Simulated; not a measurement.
# V_O (0) in a 72-atom cell of MgO (Fm-3m)

One charge state (0) of a vacancy in MgO (Fm-3m), run in a cell of 72 host atoms with 1 O taken out.

Main program and level: unnamed code; plane-wave PAW DFT, PBEsol; relaxation of all atoms of a supercell; PAW set soft_1.

### 1. The structure

The cell holds 71 atoms: 36 Mg and 35 O. Cell: a = 8.941 Å, b = 8.941 Å, c = 11.921 Å, α = 60.0°, β = 60.0°, γ = 60.0°. It derives from MgO (space group Fm-3m). Nearest the centre at fractional (0.500, 0.500, 0.625): Mg62 at 2.11 Å, Mg46 at 2.11 Å, Mg44 at 2.11 Å, Mg60 at 2.11 Å, Mg38 at 2.11 Å, Mg68 at 2.11 Å, O32 at 2.98 Å, O14 at 2.98 Å.

Structure file:

```xyz
71
Lattice="0.0000 6.3223 6.3223 6.3223 0.0000 6.3223 8.4297 8.4297 0.0000" Properties=species:S:1:pos:R:3 pbc="T T T"
Mg    0.0000    0.0000    0.0000
O     2.1074    2.1074    2.1074
Mg    2.1074    2.1074    0.0000
O     4.2149    4.2149    2.1074
Mg    4.2149    4.2149    0.0000
O     6.3223    6.3223    2.1074
Mg    6.3223    6.3223    0.0000
O     8.4297    8.4297    2.1074
Mg    2.1074    0.0000    2.1074
O     4.2149    2.1074    4.2149
Mg    4.2149    2.1074    2.1074
O     6.3223    4.2149    4.2149
Mg    6.3223    4.2149    2.1074
O     8.4297    6.3223    4.2149
Mg    8.4297    6.3223    2.1074
O    10.5372    8.4297    4.2149
Mg    4.2149    0.0000    4.2149
O     6.3223    2.1074    6.3223
Mg    6.3223    2.1074    4.2149
O     8.4297    4.2149    6.3223
Mg    8.4297    4.2149    4.2149
O    10.5372    6.3223    6.3223
Mg   10.5372    6.3223    4.2149
O    12.6446    8.4297    6.3223
Mg    0.0000    2.1074    2.1074
O     2.1074    4.2149    4.2149
Mg    2.1074    4.2149    2.1074
O     4.2149    6.3223    4.2149
Mg    4.2149    6.3223    2.1074
O     6.3223    8.4297    4.2149
Mg    6.3223    8.4297    2.1074
O     8.4297   10.5372    4.2149
Mg    2.1074    2.1074    4.2149
O     4.2149    4.2149    6.3223
Mg    4.2149    4.2149    4.2149
O     6.3223    6.3223    6.3223
Mg    6.3223    6.3223    4.2149
Mg    8.4297    8.4297    4.2149
O    10.5372   10.5372    6.3223
Mg    4.2149    2.1074    6.3223
O     6.3223    4.2149    8.4297
Mg    6.3223    4.2149    6.3223
O     8.4297    6.3223    8.4297
Mg    8.4297    6.3223    6.3223
O    10.5372    8.4297    8.4297
Mg   10.5372    8.4297    6.3223
O    12.6446   10.5372    8.4297
Mg    0.0000    4.2149    4.2149
O     2.1074    6.3223    6.3223
Mg    2.1074    6.3223    4.2149
O     4.2149    8.4297    6.3223
Mg    4.2149    8.4297    4.2149
O     6.3223   10.5372    6.3223
Mg    6.3223   10.5372    4.2149
O     8.4297   12.6446    6.3223
Mg    2.1074    4.2149    6.3223
O     4.2149    6.3223    8.4297
Mg    4.2149    6.3223    6.3223
O     6.3223    8.4297    8.4297
Mg    6.3223    8.4297    6.3223
O     8.4297   10.5372    8.4297
Mg    8.4297   10.5372    6.3223
O    10.5372   12.6446    8.4297
Mg    4.2149    4.2149    8.4297
O     6.3223    6.3223   10.5372
Mg    6.3223    6.3223    8.4297
O     8.4297    8.4297   10.5372
Mg    8.4297    8.4297    8.4297
O    10.5372   10.5372   10.5372
Mg   10.5372   10.5372    8.4297
O    12.6446   12.6446   10.5372
```

Known beforehand: the electronic dielectric constant, 3.24, and the static one, 10.37, from a response run on this crystal (DFPT, PBEsol) at that run's own cell.

The cell's shortest repeat is 8.9 Å.

### 2. Relaxing the atoms, PBEsol

Each atom starts 0.04 Å or so off its site in a random direction: a symmetric start keeps its symmetry, and would miss off-centre moves and Jahn–Teller distortions. Forces are taken at one point at (¼, ¼, ¼).

The input, q0.relax/input.yaml:

```yaml
crystal:
  lattice:
    - [0.0, 2.10743285, 2.10743285]
    - [2.10743285, 0.0, 2.10743285]
    - [2.10743285, 2.10743285, 0.0]
  atoms:
    - { symbol: Mg, position: [0.0, 0.0, 0.0] }
    - { symbol: O, position: [0.5, 0.5, 0.5] }
  supercell: [3, 3, 4]
  defects: [{ vacancy: 37 }]
basis:
  ecutwfc: 420
  xc_grid: 2
hamiltonian:
  xc: pbesol
  pseudopotentials: { kind: paw, paw: { folder: soft_1 }, xc_functional: pbe }
kpoints:
  mp_grid: { grid: [1, 1, 1], shift: [0.25, 0.25, 0.25] }
scf:
  occupations: { method: fixed }
  max_iter: 60
output:
  forces: true
  charged_corrections:
    epsilon: 3.24
    static_epsilon: 10.37
    defect_position: [0.5, 0.5, 0.625]
relax:
  f_tol: 0.015
  max_steps: 60
  random_displacement: { amplitude: 0.04, seed: 1556 }
checkpoint:
  write: "../q0.relax.run"
  compress: false
  write_wavefunctions: true
  write_every: 100000
```

The run is started by

```bash
> dft run input.yaml --threads 8 --pin off --max-ram 18841MiB --backend cpu --events-out ev --progress --plain --runs-dir out
```

Numbers of over 12 decimals in the logs are rounded to 6 here.

The log of the run:

```text
[... repeated set-up lines and file paths are left out, and long positions are rounded to six places ...]
Engine: dft, x86_64-unknown-linux-gnu
Pseudopotentials: kind: paw
Pseudopotential: Mg, paw, valence charge 10, recommended cutoff 420 eV (normal), soft_1/Mg.paw
Pseudopotential: O, paw, valence charge 6, recommended cutoff 420 eV (normal), soft_1/O.paw
Functional definition: PBEsol
  exchange = pbesol_x
  correlation = pbesol_c
Crystal: 71 atoms, lattice volume = 673.897 Å³
Basis set: ecut = 420 eV, 13123 PW (Γ), exchange–correlation on 120×120×160 points (8 copies of the dense FFT grid, shifted against one another)
Bands: 356, of which v1, the nominal top of the filled ones, is band 285 counted from 1 (284 counted from 0)
Symmetry: 1 space group operations
k-points: 1
Non-local potential: Mg, projectors of the file, l = 0: 3, l = 1: 2, l = 2: 1
Non-local potential: O, projectors of the file, l = 0: 2, l = 1: 2, l = 2: 1
PAW form: soft (Blöchl's): semilocal exchange-correlation on the pseudo side does not see the compensation charge
PAW frozen core: Mg, regenerated for the run's functional, and the local potential with it (the file was generated under x = pbe(κ = 0.804, μ = 0.219515), c = pbe(β = 0.066725))
PAW frozen core: O, regenerated for the run's functional, and the local potential with it (the file was generated under x = pbe(κ = 0.804, μ = 0.219515), c = pbe(β = 0.066725))
PAW one-centre angular grid: Mg, 110 points (default); XC on 64 Gauss nodes
PAW one-centre angular grid: O, 110 points (default); XC on 64 Gauss nodes
Initial density: superposition of atomic densities (chi_scale 0.1, normalization cell, long waves kept (reshape's long-wave potential 0.38 eV rms))
Initial wavefunctions: pseudopotential atomic-orbital guess
Functional: x = pbesol(κ = 0.804, μ = 0.123457), c = pbesol(β = 0.046)
SCF iter   1: F=—  HF=-88566.462989 eV  |F-HF|=—  |Δ(HF+E_count)|=         —  Δρ=7.14e-2  dr2=1.95e1  ethr=3.10e-3  ⟨swp⟩=5.0  Hψ=1216  notcnv=0  defer=67
preconditioner: auto → Resta (q_TF=auto, 2.653 Å⁻¹)  ε∞=3.4  [insulator: Δε(μ)=3.863 eV  Ē_g=15.508 eV  n_scr=214 (ndim 8)  ℏωp=24.0 eV  f_vac=0.000  ε∞_Penn≈3.4]
SCF iter   2: F=—  HF=-88564.580414 eV  |F-HF|=—  |Δ(HF+E_count)|=    1.88e0  Δρ=3.44e-2  dr2=5.57e0  ethr=3.10e-3  ⟨swp⟩=3.0  Hψ=633  notcnv=0  defer=67
SCF iter   3: F=—  HF=-88565.386849 eV  |F-HF|=—  |Δ(HF+E_count)|=   8.06e-1  Δρ=1.20e-2  dr2=5.50e-1  ethr=9.78e-4  ⟨swp⟩=3.0  Hψ=633  notcnv=0  defer=67
SCF iter   4: F=—  HF=-88565.376677 eV  |F-HF|=—  |Δ(HF+E_count)|=   1.02e-2  Δρ=2.77e-3  dr2=4.66e-2  ethr=9.64e-5  ⟨swp⟩=3.0  Hψ=432  notcnv=0  defer=69
SCF iter   5: F=—  HF=-88565.379602 eV  |F-HF|=—  |Δ(HF+E_count)|=   2.92e-3  Δρ=7.03e-4  dr2=2.13e-3  ethr=8.17e-6  ⟨swp⟩=2.0  Hψ=498  notcnv=0  defer=69
SCF iter   6: F=—  HF=-88565.380870 eV  |F-HF|=—  |Δ(HF+E_count)|=   1.27e-3  Δρ=5.18e-4  dr2=1.25e-3  ethr=3.74e-7  ⟨swp⟩=3.0  Hψ=574  notcnv=0  defer=69
SCF iter   7: F=—  HF=-88565.380616 eV  |F-HF|=—  |Δ(HF+E_count)|=   2.54e-4  Δρ=5.71e-5  dr2=1.10e-5  ethr=2.19e-7  ⟨swp⟩=2.0  Hψ=430  notcnv=0  defer=69
SCF iter   8: F=-88565.380624 eV  HF=-88565.380626 eV  |F-HF|=2.21e-6  |Δ(HF+E_count)|=   1.01e-5  Δρ=2.42e-5  dr2=2.25e-6  ethr=9.87e-10  ⟨swp⟩=4.0  Hψ=1159  notcnv=0
SCF 1 converged in 8 iterations: F = -88565.380624 eV  dr2 = 2.25e-6
  greatest PAW one-centre occupation: 1.000 electrons in one spin orbital (limit 2), on the Mg atom at site 0 (counted from 0), in its partial waves of l = 0
relax step   1: F+E_penalty+E_count = -88565.38062404 eV  Δ(F+E_penalty+E_count) = +0.000e0 eV  max|allowed force component| = 7.261e-1 eV/Å  Δτ_max = 0.0000 Å  (8 SCF iters, dr2 threshold 5.63e-6 eV, accepted)
[... the SCF cycles and remarks between the steps are left out from here to the last step ...]
relax step   2: F+E_penalty+E_count = -88565.79569191 eV  Δ(F+E_penalty+E_count) = -4.151e-1 eV  max|allowed force component| = 4.565e-1 eV/Å  Δτ_max = 0.0421 Å  (5 SCF iters, dr2 threshold 3.29e-5 eV, accepted)
relax step   3: F+E_penalty+E_count = -88566.03154507 eV  Δ(F+E_penalty+E_count) = -2.359e-1 eV  max|allowed force component| = 2.802e-2 eV/Å  Δτ_max = 0.0422 Å  (5 SCF iters, dr2 threshold 1.30e-5 eV, accepted)
SCF iter   1: F=—  HF=-88566.032557 eV  |F-HF|=—  |Δ(HF+E_count)|=         —  Δρ=2.27e-4  dr2=2.21e-4  ethr=6.27e-7  ⟨swp⟩=5.0  Hψ=693  notcnv=0  defer=69
SCF iter   2: F=—  HF=-88566.032527 eV  |F-HF|=—  |Δ(HF+E_count)|=   3.03e-5  Δρ=1.24e-4  dr2=6.58e-5  ethr=3.88e-8  ⟨swp⟩=1.0  Hψ=380  notcnv=0  defer=69
SCF iter   3: F=—  HF=-88566.031916 eV  |F-HF|=—  |Δ(HF+E_count)|=   6.11e-4  Δρ=4.55e-5  dr2=1.04e-5  ethr=1.16e-8  ⟨swp⟩=2.0  Hψ=538  notcnv=0  defer=67
SCF iter   4: F=—  HF=-88566.031913 eV  |F-HF|=—  |Δ(HF+E_count)|=   2.24e-6  Δρ=8.09e-6  dr2=2.93e-7  ethr=1.82e-9  ⟨swp⟩=2.0  Hψ=430  notcnv=0  defer=67
SCF iter   5: F=-88566.031914 eV  HF=-88566.031914 eV  |F-HF|=1.14e-8  |Δ(HF+E_count)|=   5.72e-8  Δρ=2.13e-6  dr2=2.20e-8  ethr=1.75e-11  ⟨swp⟩=4.0  Hψ=1177  notcnv=0
SCF 4 converged in 5 iterations: F = -88566.031914 eV  dr2 = 2.20e-8
relax step   4: F+E_penalty+E_count = -88566.03191354 eV  Δ(F+E_penalty+E_count) = -3.685e-4 eV  max|allowed force component| = 1.144e-2 eV/Å  Δτ_max = 0.0036 Å  (5 SCF iters, accepted)
NSCF: frozen V_eff on 1 k-points
the band table was solved once a step of the walk had ended and its energy, with any forces and stress, was formed, with the checks that follow a solve (1403 applications of the Hamiltonian). They found nothing against the state; [...]
SCF converged after 5 iterations
Free energy (F): -88566.031914 eV
Harris-Foulkes:  -88566.031914 eV  (|F-HF|=1.14e-8)
Internal energy: -88566.031914 eV  (E = F + TS)
E sigma→0 (E₀):  -88566.031914 eV
Fermi energy:    10.236882 eV
--- Per-component energies (eV) ---
  E_band       = -10639.897378
  E_kinetic    = 8567.356330
  E_local      = -61299.443636  (includes V_loc(G=0)·N_el)
  E_nonlocal   = 8863.535680
  E_hartree    = 20370.676622
  E_xc         = -3504.463831
  E_vxc        = -4514.352921  (∫ρ·V_xc dr)
  E_paw        = -15909.757520  (= ΣΔE_a)
  E_vpaw       = -2998.376432  (= ΣTr[D̂ρ^β])
  E_aug_tail   = 0.025513  (compensation charges beyond the density's cutoff)
  E_ewald      = -45657.315192
  E_core_change = 3.354121  (= ΣΔE_core)
  E_smearing   = -0.000000  (= −TS)
  E_closure    = -0.000000  (closes the sum)
  Σ components = -88566.031914   (vs F -88566.031914, Δ=0.00e0)
--- Forces (eV/Å), atoms counted from 1 ---
  atom   1  Mg     0.00123620     0.00069391     0.00000155
  atom   2  O     -0.00096696     0.00091996     0.00022766
  [... 27 atoms left out ...]
  atom  30  O     -0.00847057    -0.00018233    -0.01008793
  [... 1 atom left out ...]
  atom  32  O      0.00099784    -0.00517978     0.00632179
  [... 3 atoms left out ...]
  atom  36  O     -0.00353653     0.00052285    -0.00175914
  [... 1 atom left out ...]
  atom  38  Mg     0.00121684     0.00158837     0.00234252
  [... 5 atoms left out ...]
  atom  44  Mg    -0.00248653     0.00048607     0.00279390
  [... 1 atom left out ...]
  atom  46  Mg    -0.00689819     0.00101634     0.00019273
  [... 6 atoms left out ...]
  atom  53  O     -0.00231147     0.00033625    -0.00126265
  [... 6 atoms left out ...]
  atom  60  Mg     0.00654952    -0.00097538     0.00009016
  [... 1 atom left out ...]
  atom  62  Mg    -0.00039847     0.00049980    -0.00003608
  [... 5 atoms left out ...]
  atom  68  Mg     0.00132911    -0.00037110    -0.00207789
  [... 3 atoms left out ...]
  max |Σ_I F_I| component: 8.71e-5 eV/Å
--- Band table (eV) ---
  k-point 0: bands = ["-64.0952", "-64.0950", "-64.0791", "-64.0784", [... 348 left out ...] "19.9896", "20.0160", "20.0435", "20.1428"]
--- Relaxed structure (4 steps of the walk, 4 accepted, 0 SCFs on fresh bases) ---
  F+E_penalty+E_count = -88566.03191354 eV   max|allowed force component| = 1.144e-2 eV/Å
  atoms:
    - { symbol: Mg, position: [0.000253, -0.000615, 8.679156811389828e-5] }
    - { symbol: O, position: [0.166857, 0.166093, 0.124966] }
    [... 27 atoms left out ...]
    - { symbol: O, position: [0.500279, 0.165548, 0.624992] }
    [... 1 atom left out ...]
    - { symbol: O, position: [0.500232, 0.165181, 0.875781] }
    [... 3 atoms left out ...]
    - { symbol: O, position: [0.500428, 0.499750, 0.374395] }
    [... 1 atom left out ...]
    - { symbol: Mg, position: [0.332311, 0.331469, 0.750972] }
    [... 5 atoms left out ...]
    - { symbol: Mg, position: [0.332251, 0.667566, 0.498788] }
    [... 1 atom left out ...]
    - { symbol: Mg, position: [0.332189, 0.667496, 0.751154] }
    [... 6 atoms left out ...]
    - { symbol: O, position: [0.834202, 0.165575, 0.624991] }
    [... 6 atoms left out ...]
    - { symbol: Mg, position: [0.668385, 0.331447, 0.498770] }
    [... 1 atom left out ...]
    - { symbol: Mg, position: [0.668287, 0.331383, 0.751143] }
    [... 5 atoms left out ...]
    - { symbol: Mg, position: [0.668280, 0.667469, 0.498934] }
    [... 3 atoms left out ...]
```

It took 18 s on 8 threads of Intel Xeon at 2.60GHz (Ice Lake), shared host; peak memory 1.7 GiB.

The steps of the relaxation:

```csv
step,energy less that of the first step (eV),largest force component (eV/Å)
1,0.0000,0.7261
2,-0.4151,0.4565
3,-0.6509,0.0280
4,-0.6513,0.0114
```

The atoms that moved most (Å, from the sites as typed, ahead of the random displacement, the mean shift of all atoms taken out):

```csv
atom,dx,dy,dz,length
Mg46,0.019,0.001,0.000,0.019
Mg60,-0.019,-0.001,0.000,0.019
Mg44,-0.001,-0.019,0.000,0.019
Mg62,0.001,0.018,-0.001,0.018
Mg68,0.000,0.000,0.017,0.017
Mg38,0.000,0.000,-0.017,0.017
O43,-0.001,-0.007,0.006,0.009
O32,0.001,0.007,-0.006,0.009
```

The largest force component ends at 0.0114 eV/Å, within the tolerance of 0.015 eV/Å. The energy fell by 0.65 eV, counted from the randomly displaced start.

The atoms nearest to the centre after the run:

```csv
atom,distance (Å)
Mg46,2.122
Mg68,2.123
Mg44,2.124
Mg38,2.126
Mg62,2.127
Mg60,2.130
O22,2.981
O45,2.982
O39,2.983
O16,2.986
O36,2.987
O14,2.987
O43,2.988
O61,2.988
O59,2.988
O53,2.989
```

### 3. A series in pseudopotential files

The input, q0.fdefault/input.yaml:

```yaml
crystal:
  checkpoint: "../q0.relax.run"
  host: checkpoint
basis:
  ecutwfc: 420
  xc_grid: 2
hamiltonian:
  xc: pbesol
  pseudopotentials: { kind: paw, paw: { folder: soft_1 }, xc_functional: pbe }
kpoints:
  mp_grid: { grid: [1, 1, 1], shift: [0.25, 0.25, 0.25] }
scf:
  occupations: { method: fixed }
  max_iter: 60
output:
  forces: true
  charged_corrections:
    epsilon: 3.24
    static_epsilon: 10.37
    defect_position: [0.5, 0.5, 0.625]
  eigenvalues: true
checkpoint:
  write: "../q0.fdefault.run"
  compress: false
  write_wavefunctions: false
  write_every: 100000
```

Single points on the same structure, on Intel Xeon at 2.60GHz (Ice Lake), shared host:

```csv
setting,threads,largest force (eV/Å),SCF cycles,time,peak memory (GiB)
kind paw ecutwfc 420,8,0.011,10,7.3 s,1.6
kind paw source dft ecutwfc 950,8,0.011,10,24 s,4.5
kind nc ecutwfc 1200,8,0.014,9,22 s,5.3
```

### 4. Results

```yaml
charge: 0
total_moment: none, the run has no spin polarisation
energy_gained_in_the_first_finished_relaxation_of_this_state_as_set_up: 0.65 eV, from the randomly displaced start
largest_displacement_from_the_ideal_sites: 0.02 Å
atoms_nearest_to_the_centre: Mg 2.12, Mg 2.12, Mg 2.12, Mg 2.13, Mg 2.13, Mg 2.13 Å
```

At charge 0 the cell relaxes by 0.65 eV from its start (a figure that depends in part on that start) in its first finished relaxation; after the last one (PBEsol) atoms stand up to 0.02 Å from the ideal sites. The energy fell by 0.651 eV from the randomly displaced start; against the sites as typed, Mg46 ends farthest off, by 0.02 Å, once the mean shift is taken out. The character of the states at the filling edge was not obtained, because no run with that analysis finished for this charge. What this leaves open: one k-point off the zone centre stands for the whole zone; the images are only 8.9 Å apart; PBEsol makes the gap too small and tends to spread out bound carriers.

[Logs are printed without paths, hosts, clocks, repeated set-up lines and the standing remarks that a program may print on its own settings, such as how far it seeks lower states.]

[Hosts, paths, dates, database ids (printed as entryN), source tags and the programs' standing remarks are cut or masked in the printed files.]

[A defect's name tells the site on which it was built; relaxed atoms can leave that site.]

[For some hosts the program warned that the k-mesh of the response run may be too coarse for force constants and the static dielectric constant; such warnings are not shown here.]
